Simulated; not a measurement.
# Effective band structure of Rb2NaYF6

Aim: the bands of Rb2NaYF6 unfolded onto the small cell's zone, to see what the superstructure does to them.

Method: DFT, LDA, plane-wave PAW, default files, scalar-relativistic.

## (1) Starting point

It takes space group Fm-3m (No. 225, cubic). The conventional cell has a = 8.895 Å, b = 8.895 Å, c = 8.895 Å, α = 90.00°, β = 90.00°, γ = 90.00°. Y has 6 F at 2.17 Å nearest. Nearest to Rb lie 12 F at 3.15 Å. Nearest to Na lie 6 F at 2.28 Å. Nearest to F lie 1 Y at 2.17 Å and 1 Na at 2.28 Å and 4 Rb at 3.15 Å. Farther neighbours and most contacts between anions are not listed.

## (2) Effective bands

The supercell folds the bands of 2 small cells together. Projecting each state on the small cell's wave vectors undoes that and gives the initial-state part of what angle-resolved photoemission maps, without matrix elements.

File input.yaml:

```yaml
crystal:
  lattice:
    - [0.0, 4.4475, 4.4475]
    - [4.4475, 0.0, 4.4475]
    - [4.4475, 4.4475, 0.0]
  atoms:
    - { symbol: "Y", position: [0.0, 0.0, 0.0] }
    - { symbol: Rb, position: [0.75, 0.75, 0.75] }
    - { symbol: Rb, position: [0.25, 0.25, 0.25] }
    - { symbol: Na, position: [0.5, 0.5, 0.5] }
    - { symbol: F, position: [0.756, 0.756, 0.244] }
    - { symbol: F, position: [0.244, 0.244, 0.756] }
    - { symbol: F, position: [0.756, 0.244, 0.756] }
    - { symbol: F, position: [0.244, 0.756, 0.756] }
    - { symbol: F, position: [0.244, 0.756, 0.244] }
    - { symbol: F, position: [0.756, 0.244, 0.244] }
kpoints:
  mp_grid: { grid: [6, 6, 6] }
  band_path:
    path:
      - [[0.0, 0.0, 0.0], [0.5, 0.0, 0.5], [0.625, 0.25, 0.625]]
      - [[0.375, 0.375, 0.75], [0.0, 0.0, 0.0], [0.5, 0.5, 0.5], [0.5, 0.25, 0.75], [0.5, 0.0, 0.5]]
    npoints: 8
scf:
  occupations: { method: fermi_dirac, width: 0.02 }
  n_extra_bands: 10
hamiltonian:
  xc: lda
  pseudopotentials: { kind: paw }
output:
  forces: true
  stress: true
  dos:
    projected: true
    de: 0.05
    e_range: [-30, 12]
    nscf_kmesh: { grid: [8, 8, 8] }
  fatbands: true
  eigenstates:
    kpoints:
      - [0.0, 0.0, 0.0]
      - [0.0625, 0.0, 0.0625]
      - [0.125, 0.0, 0.125]
      - [0.1875, 0.0, 0.1875]
      - [0.25, 0.0, 0.25]
      - [0.3125, 0.0, 0.3125]
      # [... 45 more points ...]
      - [-0.375, -0.375, 0.0]
      - [-0.4375, -0.4375, 0.0]
    e_range: [-9.0, 7.0]
    unfold: { supercell_matrix: [[0, 1, 1], [1, 0, 1], [1, 1, 0]] }
  write_density: true
  write_potential: true
  elf: true
  volumetric_format: npy
```

Launch:

```
$ dft run input.yaml --threads 4 --pin off --max-ram 10240MiB --backend cpu --events-out ev --progress --plain --runs-dir out
```

Numbers of over 12 decimals in the logs are rounded to 6 here.

The program printed:

```text
scf.n_extra_bands = 10 over 40 filled bands (N_el = 80.0): the run solves 50 bands
Engine: dft, aarch64-unknown-linux-gnu
Pseudopotentials: kind: paw
Pseudopotential: Y, paw, valence charge 11, recommended cutoff 420 eV (normal), Y.paw
Pseudopotential: Rb, paw, valence charge 9, recommended cutoff 420 eV (normal), Rb.paw
Pseudopotential: Na, paw, valence charge 9, recommended cutoff 420 eV (normal), Na.paw
Pseudopotential: F, paw, valence charge 7, recommended cutoff 420 eV (normal), F.paw
Functional definition: SPW92
  exchange = slater_x
  correlation = pw_c
Crystal: 10 atoms, lattice volume = 175.945 Å³
Basis set: ecut = 420 eV, 3479 PW (Γ)
Bands: 50, of which v1, the nominal top of the filled ones, is band 40 counted from 1 (39 counted from 0)
Symmetry: 48 space group operations
Space group: Fm-3m (ITA 225), of the structure as read, at distance tolerance 5.6e-5 Å
k-points: 16 of 216
Non-local potential: Y, projectors of the file, l = 0: 3, l = 1: 2, l = 2: 2, l = 3: 1
Non-local potential: Rb, projectors of the file, l = 0: 3, l = 1: 2, l = 2: 2
Non-local potential: Na, projectors of the file, l = 0: 3, l = 1: 2, l = 2: 1
Non-local potential: F, projectors of the file, l = 0: 2, l = 1: 2, l = 2: 1
PAW form: soft (Blöchl's): semilocal exchange-correlation on the pseudo side does not see the compensation charge
PAW frozen core: Y, regenerated for the run's functional, and the local potential with it (the file was generated under x = pbe(κ = 0.804, μ = 0.219515), c = pbe(β = 0.066725))
PAW frozen core: Rb, regenerated for the run's functional, and the local potential with it (the file was generated under x = pbe(κ = 0.804, μ = 0.219515), c = pbe(β = 0.066725))
PAW frozen core: Na, regenerated for the run's functional, and the local potential with it (the file was generated under x = pbe(κ = 0.804, μ = 0.219515), c = pbe(β = 0.066725))
PAW frozen core: F, regenerated for the run's functional, and the local potential with it (the file was generated under x = pbe(κ = 0.804, μ = 0.219515), c = pbe(β = 0.066725))
PAW one-centre angular grid: Y, 590 points (default); XC on 64 Gauss nodes
PAW one-centre angular grid: Rb, 110 points (default); XC on 64 Gauss nodes
PAW one-centre angular grid: Na, 110 points (default); XC on 64 Gauss nodes
PAW one-centre angular grid: F, 110 points (default); XC on 64 Gauss nodes
Initial density: superposition of atomic densities (neutral atoms: chi_scale 0, normalization atom), corrected by the library's trained network
Initial wavefunctions: pseudopotential atomic-orbital guess
Functional: x = slater, c = lda
SCF iter   1: F=—  HF=-16332.916815 eV  |F-HF|=—  |Δ(HF+E_count)|=         —  Δρ=1.72e-2  dr2=3.84e-1  ethr=1.77e-3  ⟨swp⟩=7.3  Hψ=3617  notcnv=0  defer=5
preconditioner: auto → Resta (q_TF=auto, 2.392 Å⁻¹)  ε∞=2.9  [insulator: Δε(μ)=6.001 eV  Ē_g=17.547 eV  σ=0.020 eV  W_gap=1.00  n_scr=50 (ndim 8)  ℏωp=24.4 eV  f_vac=0.077  D(μ)=0.00/eV (n_scr^D=0)  ε∞_Penn≈2.9]
SCF iter   2: F=—  HF=-16332.816856 eV  |F-HF|=—  |Δ(HF+E_count)|=   1.00e-1  Δρ=6.02e-3  dr2=2.27e-2  ethr=4.80e-4  ⟨swp⟩=2.4  Hψ=1564  notcnv=0  defer=52
SCF iter   3: F=—  HF=-16332.810451 eV  |F-HF|=—  |Δ(HF+E_count)|=   6.40e-3  Δρ=1.90e-3  dr2=3.64e-3  ethr=2.83e-5  ⟨swp⟩=2.1  Hψ=1354  notcnv=0  defer=53
SCF iter   4: F=—  HF=-16332.809544 eV  |F-HF|=—  |Δ(HF+E_count)|=   9.07e-4  Δρ=3.72e-4  dr2=1.42e-4  ethr=4.55e-6  ⟨swp⟩=1.5  Hψ=891  notcnv=0  defer=53
SCF iter   5: F=—  HF=-16332.809540 eV  |F-HF|=—  |Δ(HF+E_count)|=   4.28e-6  Δρ=6.98e-5  dr2=5.14e-6  ethr=1.77e-7  ⟨swp⟩=2.0  Hψ=955  notcnv=0  defer=53
SCF iter   6: F=—  HF=-16332.809689 eV  |F-HF|=—  |Δ(HF+E_count)|=   1.49e-4  Δρ=7.12e-6  dr2=7.61e-8  ethr=1.25e-10  ⟨swp⟩=14.4  Hψ=6395  notcnv=0
SCF iter   7: F=-16332.809689 eV  HF=-16332.809689 eV  |F-HF|=2.98e-9  |Δ(HF+E_count)|=   6.76e-8  Δρ=1.46e-6  dr2=5.26e-9  ethr=9.51e-11  ⟨swp⟩=7.0  Hψ=4744  notcnv=0
SCF 1 converged in 7 iterations: F = -16332.809689 eV  dr2 = 5.26e-9
  greatest PAW one-centre occupation: 0.999 electrons in one spin orbital (limit 2), on the Na atom at site 3 (counted from 0), in its partial waves of l = 0
NSCF: frozen V_eff on 50 k-points
NSCF: frozen V_eff on 29 k-points
[...]
SCF converged after 7 iterations
Free energy (F): -16332.809689 eV
Harris-Foulkes:  -16332.809689 eV  (|F-HF|=2.98e-9)
Internal energy: -16332.809689 eV  (E = F + TS)
E sigma→0 (E₀):  -16332.809689 eV
Fermi energy:    4.436820 eV
--- Per-component energies (eV) ---
  E_band       = -704.854611
  E_kinetic    = 2043.473576
  E_local      = -6801.035455  (includes V_loc(G=0)·N_el)
  E_nonlocal   = 978.365607
  E_hartree    = 2391.067492
  E_xc         = -938.556019
  E_vxc        = -1130.155876  (∫ρ·V_xc dr)
  E_paw        = -9140.372618  (= ΣΔE_a)
  E_vpaw       = -577.651614  (= ΣTr[D̂ρ^β])
  E_aug_tail   = 0.012088  (compensation charges beyond the density's cutoff)
  E_ewald      = -4867.456865
  E_core_change = 1.692505  (= ΣΔE_core)
  E_smearing   = -0.000000  (= −TS)
  E_closure    = 0.000000  (closes the sum)
  Σ components = -16332.809689   (vs F -16332.809689, Δ=0.00e0)
--- Forces (eV/Å), atoms counted from 1 ---
  atom   1  Y     -0.00000000     0.00000000    -0.00000000
  atom   2  Rb     0.00000000    -0.00000000     0.00000000
  atom   3  Rb    -0.00000000    -0.00000000    -0.00000000
  atom   4  Na     0.00000000    -0.00000000     0.00000000
  atom   5  F      0.00000000     0.00000000     0.29570975
  atom   6  F      0.00000000    -0.00000000    -0.29570975
  atom   7  F     -0.00000000     0.29570975    -0.00000000
  atom   8  F      0.29570975     0.00000000    -0.00000000
  atom   9  F      0.00000000    -0.29570975    -0.00000000
  atom  10  F     -0.29570975    -0.00000000    -0.00000000
  max |Σ_I F_I| component: 2.21e-16 eV/Å
--- Stress (GPa, compression-positive) ---
       -4.340058       0.000000      -0.000000
       -0.000000      -4.340058       0.000000
        0.000000       0.000000      -4.340058
  P = ⅓ Tr σ = -4.3401 GPa (-43.401 kbar)
--- Band table (eV; the first three rows and the last of 16) ---
  k-point 0: bands = [... 36 lower, 1.0926, 1.2564, 1.2564, 1.2564, 7.5505, 9.5159, 9.5159, 9.5159, ... 6 higher]
  k-point 1: bands = [... 36 lower, 1.0700, 1.2166, 1.2166, 1.2296, 7.8552, 9.5367, 9.5389, 9.5389, ... 6 higher]
  k-point 2: bands = [... 36 lower, 1.0298, 1.1175, 1.1175, 1.1596, 8.6381, 9.5841, 9.5841, 9.6197, ... 6 higher]
  k-point 15: bands = [... 36 lower, 0.9148, 0.9571, 1.0268, 1.1883, 9.6290, 9.6545, 9.7115, 10.0432, ... 6 higher]
```

Wall time 31 s (4 threads of Arm Neoverse N1, shared host); peak memory 0.65 GiB; 2 min of CPU time.

Reading the cycles: dr2 is the Hartree energy of the density residual (eV), the measure of convergence; HF is the Harris–Foulkes estimate of the energy, which meets the free energy F at convergence.

This step gave:

```yaml
free_energy: -16332.8097 eV
fermi_energy: 4.437 eV
symmetry_operations: 48
pressure: -4.340 GPa
gap_on_the_k_mesh: 6.294 eV
zero_of_energy: valence-band maximum
share_of_occupied_states_in_no_projected_shell: 0.0035 of the occupied states in the window
gap_on_the_path: 6.294 eV
least_direct_gap_on_the_path: 6.294 eV
valence_top_on_path: 0 eV
```

A(k,E), total over k along the path and E. Zero: valence-band maximum.

Ten even steps from '0' (0.02 eV⁻¹) to '9' (6.96 eV⁻¹), each cell a mean:
```
013221221112201311244222133111
321122211221232111000012210011
222221111122222221111111111111
001000000001000100000000000000
110000000000111000000000000000
000000000000000000000000000000
000000000000000000000000000000
000000000000000000000000000000
000000000000000000000000000000
000000000000000000000000000000
000000000000000000000000000000
000000000000000000000000000000
000000000000000000000000000000
111000111111111111122110022111
999877776789999976433467743566
445666544444444455566555666554
001111233321100123444432134433
000000000000000000000000000000
000000000000000000000000000000
000000000000000000000000000000
000000000000000000000000000000
000000000000000000000000000000
```
Columns: k along the path (Å⁻¹) from 0 to 5.34 (not evenly spaced); rows upwards: E (eV) from -5.52 to 9.74.

The electronic bands at the labelled points (eV, zero at the valence-band maximum; v1 is the highest filled band, c1 the lowest empty one):

```csv
point,v4,v3,v2,v1
Γ,-0.16,0.00,0.00,0.00
halfway,-0.26,-0.13,-0.13,-0.01
X,-0.42,-0.24,-0.24,-0.01
halfway,-0.35,-0.29,-0.25,-0.03
U,-0.30,-0.27,-0.25,-0.07
jump to K,-0.30,-0.27,-0.25,-0.07
halfway,-0.22,-0.15,-0.09,-0.07
Γ,-0.16,0.00,0.00,0.00
halfway,-0.21,-0.09,-0.09,-0.06
L,-0.24,-0.22,-0.22,-0.16
halfway,-0.31,-0.24,-0.16,-0.15
W,-0.36,-0.36,-0.14,-0.14
halfway,-0.30,-0.28,-0.28,-0.04
X,-0.42,-0.24,-0.24,-0.01
```

Of the projections kept (Y d, Rb p, F p, not projected), the largest for each band there; the rest of the weight can lie on other orbitals:

```
point        v4        v3        v2        v1
    Γ  F p 0.98  F p 1.00  F p 1.00  F p 1.00
    X  F p 0.98  F p 0.98  F p 0.98  F p 1.00
    U  F p 0.99  F p 0.98  F p 0.98  F p 0.99
    K  F p 0.99  F p 0.98  F p 0.98  F p 0.99
    Γ  F p 0.98  F p 1.00  F p 1.00  F p 1.00
    L  F p 0.98  F p 0.98  F p 0.98  F p 1.00
```

Peaks of A(k,E) at the labelled points: for each region the eleven nearest the zero at most, each over 6 % of that point's highest, and the highest may be left out; weight and spread sum the levels within three half widths or 0.3 eV, so near peaks share levels. Peaks of the spectral function:

```
point  weight on  E (eV)  A (1/eV)  weight near the peak  rms spread of levels (eV)
    Γ      total    -0.8     7.341                 5.918                        0.2
    Γ      total   -0.42     8.673                 8.767                      0.263
    Γ      total   -0.18     8.174                 5.886                      0.131
    Γ      total     6.3     2.136                 0.987                          0
    Γ      total    8.26      4.06                 1.808                          0
    Γ      total    8.92      4.39                 1.973                          0
    X      total   -1.96     1.121                 0.415                      0.094
    X      total   -0.84     7.772                 6.715                      0.252
    X      total   -0.44     6.777                 6.266                      0.228
    X      total    8.42     4.872                  2.37                      0.035
    X      total    9.16     1.724                 0.985                      0.155
    X      total    9.46     1.411                 1.983                      0.315
    M      total   -1.96     1.906                 1.585                      0.187
    M      total    -1.4     3.893                 3.547                      0.245
    M      total   -0.98     4.084                 2.786                      0.207
    M      total   -0.46     7.673                 4.828                      0.209
    M      total   -0.04     3.134                 2.801                      0.196
    M      total    8.44     3.243                  1.63                      0.045
    M      total    9.16     1.231                 1.015                      0.155
    M      total    9.46     1.543                 1.017                      0.157
    R      total   -1.84     2.759                 2.809                      0.216
    R      total    -1.2     7.758                 4.895                      0.126
    R      total       0      6.56                 3.114                      0.059
    R      total    8.26     2.616                 1.192                          0
    R      total     9.6     6.277                  2.95                          0
```

Edge weights, by row:

| state (among the solved points) | E (eV) | k1 | k2 | k3 | weight |
| --- | --- | --- | --- | --- | --- |
| valence top | 0 | 0.5 | 0.5 | 0.5 | 0.985 |
| valence top | 0 | 0 | 0 | 0 | 0.015 |
| conduction bottom | 6.294 | 0 | 0 | 0 | 0.987 |
| conduction bottom | 6.294 | 0.5 | 0.5 | 0.5 | 0.013 |

The DOS has structure finer than the step of the table below, so its rows give means over 1 eV, whole bins alone (the curve runs from -24.1 to 10.3 eV). Peaks (eV: height): total -22.6: 40, -19.8: 59.4, -16.7: 59.9, -6.7: 54.4; F 2p -1.5: 28.4, -1.1: 20.8, -0.5: 33.9, -0.3: 33.4; Rb 4p -6.7: 53.1; Y 4d 8.4: 24.4; Rb 5p* -1.1: 0.593, 8.3: 0.880, 9.6: 2.89, 9.9: 2.82.

* holds the states left over by the projection beside any projected weight of its own, shared among the starred shells. Table of DOS by E, zero at the valence-band maximum; means over each step; 7 of 14 lines; values in states/eV/cell:

| E (eV) | total | F 2p | Rb 4p | Y 4d | Rb 5p* | Y 5p* | Rb 5s |
| --- | --- | --- | --- | --- | --- | --- | --- |
| -23 | 3.78 | 0.00407 | 1.1e-4 | 0.0249 | 0 | 0 | 0.0348 |
| -22 | 0.222 | 2.4e-4 | 0 | 0.00146 | 0 | 0 | 0.00205 |
| -21 | 0 | 0 | 0 | 0 | 0 | 0 | 0 |
| -20 | 6.00 | 0.0693 | 0.00318 | 0.00104 | 0 | 0 | 0.0903 |
| -19 | 6.00 | 0.00328 | 0.00136 | 0.306 | 0 | 0 | 0.0519 |
| -18 | 6.00 | 0.0306 | 1.4e-4 | 0.0344 | 0 | 0 | 0.00287 |
| -17 | 6.00 | 0.0774 | 7.4e-4 | 2.1e-4 | 0 | 0 | 0.00941 |
| -16 | 5.0e-4 | 0 | 0 | 0 | 0 | 0 | 2.1e-6 |
| -15 | 0 | 0 | 0 | 0 | 0 | 0 | 0 |
| -14 | 0 | 0 | 0 | 0 | 0 | 0 | 0 |
| -13 | 0 | 0 | 0 | 0 | 0 | 0 | 0 |
| -12 | 0 | 0 | 0 | 0 | 0 | 0 | 0 |
| -11 | 0 | 0 | 0 | 0 | 0 | 0 | 0 |
| -10 | 0 | 0 | 0 | 0 | 0 | 0 | 0 |
| -9 | 0 | 0 | 0 | 0 | 0 | 0 | 0 |
| -8 | 0 | 0 | 0 | 0 | 0 | 0 | 0 |
| -7 | 11.9 | 0.157 | 11.6 | 0.0652 | 0.00123 | 0.00185 | 0.0243 |
| -6 | 0.127 | 7.4e-4 | 0.125 | 3.7e-4 | 1.2e-5 | 1.3e-5 | 3.0e-4 |
| -5 | 0 | 0 | 0 | 0 | 0 | 0 | 0 |
| -4 | 0 | 0 | 0 | 0 | 0 | 0 | 0 |
| -3 | 0 | 0 | 0 | 0 | 0 | 0 | 0 |
| -2 | 3.74 | 3.28 | 0 | 0.262 | 0.0162 | 0.00804 | 0.0168 |
| -1 | 18.5 | 17.0 | 0 | 0.800 | 0.246 | 0.130 | 0.147 |
| 0 | 13.8 | 13.5 | 0 | 0.0223 | 0.0813 | 0.0847 | 0.0203 |
| 1 | 0 | 0 | 0 | 0 | 0 | 0 | 0 |
| 2 | 0 | 0 | 0 | 0 | 0 | 0 | 0 |
| 3 | 0 | 0 | 0 | 0 | 0 | 0 | 0 |
| 4 | 0 | 0 | 0 | 0 | 0 | 0 | 0 |
| 5 | 0 | 0 | 0 | 0 | 0 | 0 | 0 |
| 6 | 0.0183 | 2.0e-4 | 0 | 0 | 1.3e-4 | 4.5e-5 | 0.0115 |
| 7 | 0.446 | 0.0191 | 0 | 0.00203 | 0.00710 | 0.00203 | 0.272 |
| 8 | 6.63 | 0.745 | 0 | 4.54 | 0.178 | 0.0763 | 0.691 |
| 9 | 3.61 | 0.149 | 0 | 0.754 | 0.471 | 0.224 | 0.947 |

Sums over each group's atoms; a table of it gives point samples, which can step over narrow peaks. DOS of the group against E, zero at the valence-band maximum; 7 of 10 lines; values in states/eV:

```
E (eV)  F5: F 2p  Rb2: Rb 4p  Y1: Y 4d  Rb2: Rb 5s  Na4: Na 3s  Y1: Y 5s  F5: F 2s
   -22         0           0         0           0           0         0         0
   -20    0.0667           0   0.00100      0.0878      0.0420   0.00104      3.57
   -18    0.0593      5.0e-4     0.117     0.00932     0.00444    0.0576      2.07
   -16         0           0         0           0           0         0         0
   -14         0           0         0           0           0         0         0
   -12         0           0         0           0           0         0         0
   -10         0           0         0           0           0         0         0
    -8         0           0         0           0           0         0         0
    -6         0           0         0           0           0         0         0
    -4         0           0         0           0           0         0         0
    -2      1.08           0    0.0783      6.9e-4      0.0660    0.0120   0.00525
     0      10.1           0   0.00332     0.00242      4.8e-5    1.1e-5   0.00126
     2         0           0         0           0           0         0         0
     4         0           0         0           0           0         0         0
     6         0           0         0           0           0         0         0
     8     0.131           0     0.252       0.696       0.105     0.130     0.108
    10     0.153           0     0.503        1.45      0.0543     0.502    0.0812
```

This run's widths, added to any smearing of the DOS itself: Gaussian 0.35 eV, Lorentzian 0.1 eV. Table of intensity by binding energy, zero at the valence-band maximum; values in % of the maximum within 13 eV:

| binding energy (eV) | 40.8 eV | 250 eV | 1486.7 eV | 5950 eV |
| --- | --- | --- | --- | --- |
| -1 | 0.888 | 0.903 | 0.130 | 0.0407 |
| 0 | 43.9 | 43.8 | 5.33 | 1.02 |
| 1 | 51.8 | 53.2 | 7.42 | 1.66 |
| 2 | 8.87 | 9.22 | 1.39 | 0.375 |
| 3 | 0.513 | 0.555 | 0.138 | 0.0830 |
| 4 | 0.239 | 0.292 | 0.151 | 0.128 |
| 5 | 0.186 | 0.298 | 0.316 | 0.303 |
| 6 | 0.535 | 1.25 | 2.08 | 2.07 |
| 7 | 7.16 | 17.9 | 31.6 | 31.5 |
| 8 | 0.160 | 0.355 | 0.539 | 0.533 |
| 9 | 0.0716 | 0.149 | 0.183 | 0.178 |
| 10 | 0.0486 | 0.104 | 0.105 | 0.0998 |
| 11 | 0.0394 | 0.0932 | 0.0807 | 0.0752 |
| 12 | 0.0365 | 0.0987 | 0.0776 | 0.0710 |
| 13 | 0.0387 | 0.121 | 0.0912 | 0.0822 |
| 14 | 0.0494 | 0.176 | 0.133 | 0.119 |
| 15 | 0.0864 | 0.331 | 0.270 | 0.244 |
| 16 | 0.410 | 1.50 | 1.54 | 1.44 |
| 17 | 3.56 | 12.5 | 14.1 | 13.5 |
| 18 | 18.0 | 86.2 | 19.3 | 7.90 |
| 19 | 6.73 | 58.3 | 32.1 | 20.7 |
| 20 | 5.57 | 30.6 | 26.9 | 22.8 |
| 21 | 0.117 | 0.695 | 0.576 | 0.612 |
| 22 | 0.0761 | 0.992 | 1.54 | 2.84 |
| 23 | 0.0965 | 1.93 | 3.39 | 6.56 |
| 24 | 0.0230 | 0.174 | 0.212 | 0.351 |

Maxima picked by a test of local sharpness, so broad peaks and shoulders can be missing; peaks within 0.45 eV of a curve's cut are left out. Valence peaks, by row:

| photon energy (eV) | binding energy (eV) | height (% of the maximum within 13 eV) | main shell | its share (%) |
| --- | --- | --- | --- | --- |
| 40.8 | 19.76 | 12.13 | Y 4p | 58.69 |
| 40.8 | 18.86 | 8.738 | F 2s | 55.35 |
| 40.8 | 18.11 | 22.66 | Na 2p | 92.8 |
| 40.8 | 16.66 | 16.5 | Y 4p | 79.55 |
| 40.8 | 6.714 | 22.29 | Rb 4p | 93.86 |
| 40.8 | 1.364 | 49.4 | F 2p | 97.42 |
| 40.8 | 0.4139 | 100 | F 2p | 99.87 |
| 250 | 22.56 | 22.16 | Rb 4s | 97.97 |
| 250 | 19.76 | 66.6 | F 2s | 75.14 |
| 250 | 18.86 | 77.27 | F 2s | 79.06 |
| 250 | 18.11 | 108 | Na 2p | 90 |
| 250 | 16.66 | 56.87 | F 2s | 50.44 |
| 250 | 6.714 | 56.36 | Rb 4p | 96.73 |
| 250 | 1.364 | 51.63 | F 2p | 92.92 |
| 250 | 0.4139 | 100 | F 2p | 99.56 |
| 1487 | 22.56 | 40.65 | Rb 4s | 99.28 |
| 1487 | 19.76 | 58.81 | F 2s | 54.34 |
| 1487 | 18.86 | 42.93 | F 2s | 90.9 |
| 1487 | 18.11 | 23.91 | Na 2p | 65.71 |
| 1487 | 16.66 | 67.26 | Y 4p | 72.06 |
| 1487 | 6.714 | 100 | Rb 4p | 99.47 |
| 1487 | 0.4139 | 12.26 | F 2p | 97.3 |
| 5950 | 22.56 | 79.84 | Rb 4s | 99.7 |
| 5950 | 19.76 | 49.85 | Y 4p | 57.02 |
| 5950 | 18.86 | 27.57 | F 2s | 93.46 |
| 5950 | 18.11 | 9.728 | F 2s | 39.94 |
| 5950 | 16.66 | 64.66 | Y 4p | 81.07 |
| 5950 | 6.714 | 100 | Rb 4p | 99.73 |

(Part 1 of 2 ends here.)

[Logs are printed without paths, hosts, clocks, repeated set-up lines and the standing remarks that a program may print on its own settings, such as how far it seeks lower states.]

[Hosts, paths, dates, database ids (printed as entryN), source tags and the programs' standing remarks are cut or masked in the printed files.]

[Maps of the electrostatic potential energy from the program leave out the sawtooth potential of an applied field or a dipole correction, so their vacuum need not be flat; work functions include it.]
